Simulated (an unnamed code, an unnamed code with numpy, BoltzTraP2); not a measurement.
# Strain and the band edges of AgI, part 2 of 2

Wanted: volume and shear deformation potentials of AgI, with elastic constants from the same runs. The cell was relaxed beforehand at this level; its volume lies 12.7 % under that of the starting entry.

unnamed code; DFT LDA, scalar-relativistic, plane waves, PAW.

So far. Step 5 (Strained cell: uniform, -0.5 %): The pressure is 0.64 GPa. Step 5 (Strained cell: uniform, -0.5 %): The run ends at a pressure of 0.64 GPa.

## 8. Strained cell: along z, +0.5 %

A stretch along z gives the potentials and stresses for that axis.

The cell differs from the one that the last finished run ended in (a 4.482 → 4.499 Å, b 4.482 → 4.499 Å, c 4.482 → 4.499 Å, β 119.9 → 120.1°).

The input, input.yaml:

```yaml
crystal:
  lattice:
    - [-2.2453025897, 2.2453025897, 3.1874928471]
    - [2.2453025897, -2.2453025897, 3.1874928471]
    - [2.2453025897, 2.2453025897, -3.1874928471]
  atoms:
    - { symbol: Ag, position: [0.25, 0.75, 0.5] }
    - { symbol: I, position: [0.0, 0.0, 0.0] }
kpoints:
  mp_grid: { grid: [8, 8, 8] }
hamiltonian:
  xc: lda
scf:
  occupations: { method: gaussian, width: 0.01 }
  n_extra_bands: 6
output:
  forces: true
  stress: true
  eigenvalues: true
  eigenstates: { kpoints: [[0.0, 0.0, 0.0], [0.0, 0.0, 0.0]] }
  write_potential: true
  volumetric_format: npy
```

Command:

```sh
dft run input.yaml --threads 2 --pin off --max-ram 5120MiB --backend cpu --events-out ev --progress --plain --runs-dir out
```

Numbers of over 12 decimals in the logs are rounded to 6 here.

The program printed:

```text
[...]
Crystal: 2 atoms, lattice volume = 64.277 Å³
Basis set: ecut = 420 eV, 1243 PW (Γ)
Bands: 24, of which v1, the nominal top of the filled ones, is band 18 counted from 1 (17 counted from 0)
Symmetry: 8 space group operations
[...]
k-points: 59 of 512 (time reversal used)
[...]
k-point 0: bands = [... 14 lower, 4.0594, 7.4515, 7.4593, 7.4593, 8.5138, 13.0016, 13.0077, 13.0077, ... 2 higher]
  k-point 1: bands = [... 14 lower, 4.0711, 6.7110, 7.1169, 7.1272, 9.4954, 12.3441, 13.4511, 13.4639, ... 2 higher]
  k-point 2: bands = [... 14 lower, 4.1069, 5.8080, 6.3957, 6.4097, 10.7168, 11.4577, 14.5694, 14.6018, ... 2 higher]
  k-point 58: bands = [... 14 lower, 4.1831, 4.5477, 5.4320, 5.4320, 10.7079, 11.1434, 15.9060, 17.1701, ... 2 higher]
[key lines of the parts left out:]
SCF converged after 6 iterations
Free energy (F): -14814.308739 eV
Fermi energy:    7.986601 eV
P = ⅓ Tr σ = -0.2075 GPa (-2.075 kbar)
```

Wall time 5 s (2 threads of Arm Neoverse V2, shared host); peak memory 0.39 GiB; 9.7 s of CPU time.

From the run's Fermi level; bands 1 to 18 are filled. Levels at the listed points:

| k1 | k2 | k3 | band 16 (eV) | band 17 (eV) | band 18 (eV) | band 19 (eV) | band 20 (eV) | band 21 (eV) |
| --- | --- | --- | --- | --- | --- | --- | --- | --- |
| 0 | 0 | 0 | -0.5351 | -0.5273 | -0.5273 | 0.5272 | 5.015 | 5.021 |
| 0 | 0 | 0 | -0.5351 | -0.5273 | -0.5273 | 0.5272 | 5.015 | 5.021 |

At this level the gap is 1.05 eV on the k-mesh of the self-consistent run, which can miss the band edges.

## 9. Strained cell: along z, -0.5 %

The same strain reversed: the difference of the two runs gives the linear term.

The cell differs from the one that the last finished run ended in (a 4.499 → 4.477 Å, b 4.499 → 4.477 Å, c 4.499 → 4.477 Å, α 120.1 → 119.8°, β 120.1 → 119.8°, γ 89.8 → 90.4°).

input.yaml, the sections that differ from step 8:

```yaml
crystal:
  lattice:
    - [-2.2453025897, 2.2453025897, 3.1557765003]
    - [2.2453025897, -2.2453025897, 3.1557765003]
    - [2.2453025897, 2.2453025897, -3.1557765003]
  atoms:
    - { symbol: Ag, position: [0.25, 0.75, 0.5] }
    - { symbol: I, position: [0.0, 0.0, 0.0] }
# kpoints, hamiltonian, scf, output: as in step 8
```

The program printed:

```text
[...]
Crystal: 2 atoms, lattice volume = 63.638 Å³
Basis set: ecut = 420 eV, 1243 PW (Γ)
Bands: 24, of which v1, the nominal top of the filled ones, is band 18 counted from 1 (17 counted from 0)
Symmetry: 8 space group operations
[...]
k-points: 59 of 512 (time reversal used)
[...]
k-point 0: bands = [... 14 lower, 4.1706, 7.6125, 7.6125, 7.6250, 8.6748, 13.1444, 13.1444, 13.1546, ... 2 higher]
  k-point 1: bands = [... 14 lower, 4.1838, 6.8564, 7.2700, 7.2869, 9.6606, 12.4865, 13.6013, 13.6220, ... 2 higher]
  k-point 2: bands = [... 14 lower, 4.2195, 5.9387, 6.5351, 6.5582, 10.8799, 11.6111, 14.7315, 14.7838, ... 2 higher]
  k-point 58: bands = [... 14 lower, 4.3040, 4.6874, 5.5424, 5.5424, 10.8189, 11.2478, 16.1637, 17.3608, ... 2 higher]
[key lines of the parts left out:]
SCF converged after 6 iterations
Free energy (F): -14814.308727 eV
Fermi energy:    8.149883 eV
P = ⅓ Tr σ = 0.2056 GPa (2.056 kbar)
```

The job ended after 5 s (2 threads; peak memory 0.38 GiB).

From the run's Fermi level; bands 1 to 18 are filled. Levels at the listed points:

| k1 | k2 | k3 | band 16 (eV) | band 17 (eV) | band 18 (eV) | band 19 (eV) | band 20 (eV) | band 21 (eV) |
| --- | --- | --- | --- | --- | --- | --- | --- | --- |
| 0 | 0 | 0 | -0.5374 | -0.5374 | -0.5249 | 0.5249 | 4.995 | 4.995 |
| 0 | 0 | 0 | -0.5374 | -0.5374 | -0.5249 | 0.5249 | 4.995 | 4.995 |

The run ends at a pressure of 0.21 GPa.

## 10. Deformation potentials

Levels of different cells share no zero. Differences between bands need none; single edges are taken against the potential at the nuclei and a deep semicore band.

This step: DFT LDA, scalar-relativistic, plane waves, PAW (unnamed code with numpy post-processing).

Numbers from this step:

| Property | Result |
| --- | --- |
| modulus for uniform scaling (Voigt) | 41.4 GPa |
| conduction volume potential | -4.759 eV, from the deepest semicore band |
| valence volume potential | -4.663 eV, from the deepest semicore band |
| longitudinal constants | 53.5, 53.5, 46.3 GPa, along x, y and z of the run's Cartesian frame, ions relaxed |
| bulk modulus | 41.4 GPa |
| volume deformation potential of the gap | -0.096 eV, dE_gap/dlnV |
| pressure coefficient of the gap | 2.3 meV/GPa |

Central differences at +-0.005; hydro per unit volume strain; mean over a degenerate set; potential at the nuclei: smooth potential under a Gaussian of 0.2 Å, mean over atoms; neither reference gives absolute potentials; axial rows are left out, since a level close to the edge can cross it under strain. Deformation, by row:

| strain | band | point | kx (Å⁻¹) | ky (Å⁻¹) | kz (Å⁻¹) | dE/d(strain), from the electrostatic potential at the nuclei (eV) | the same from the deepest semicore band (eV) | lowest branch less the mean (eV) | highest branch less the mean (eV) |
| --- | --- | --- | --- | --- | --- | --- | --- | --- | --- |
| hydro | conduction | Γ | 0 | 0 | 0 | -4.202 | -4.759 | - | - |
| hydro | valence | Γ | 0 | 0 | 0 | -4.106 | -4.663 | - | - |

One per cent more volume, by uniform scaling, moves the gap of 1.06 eV by -1 meV.

## 11. What came out

| Property | Result |
| --- | --- |
| modulus for uniform scaling (Voigt) | 41.4 GPa |
| conduction volume potential | -4.759 eV, from the deepest semicore band |
| valence volume potential | -4.663 eV, from the deepest semicore band |
| longitudinal constants | 53.5, 53.5, 46.3 GPa, along x, y and z of the run's Cartesian frame, ions relaxed |
| bulk modulus | 41.4 GPa |
| volume deformation potential of the gap | -0.096 eV, dE_gap/dlnV |
| pressure coefficient of the gap | 2.3 meV/GPa |

The gap changes by -0.10 eV per unit of uniform volume strain, and by 2 meV per GPa of hydrostatic pressure. The gap hardly moves with uniform scaling of the cell. Differences between bands need no reference. Shifts of a single edge depend on the reference, and neither one used here is absolute. Spin–orbit coupling is left out, which can shift and split bands of the heavier elements.

[Launcher and loader lines and one remark on files are left out of these logs.]

[Logs are printed without paths, hosts, clocks, repeated set-up lines and the standing remarks that a program may print on its own settings, such as how far it seeks lower states.]

[Hosts, paths, dates, database ids (printed as entryN), source tags and the programs' standing remarks are cut or masked in the printed files.]
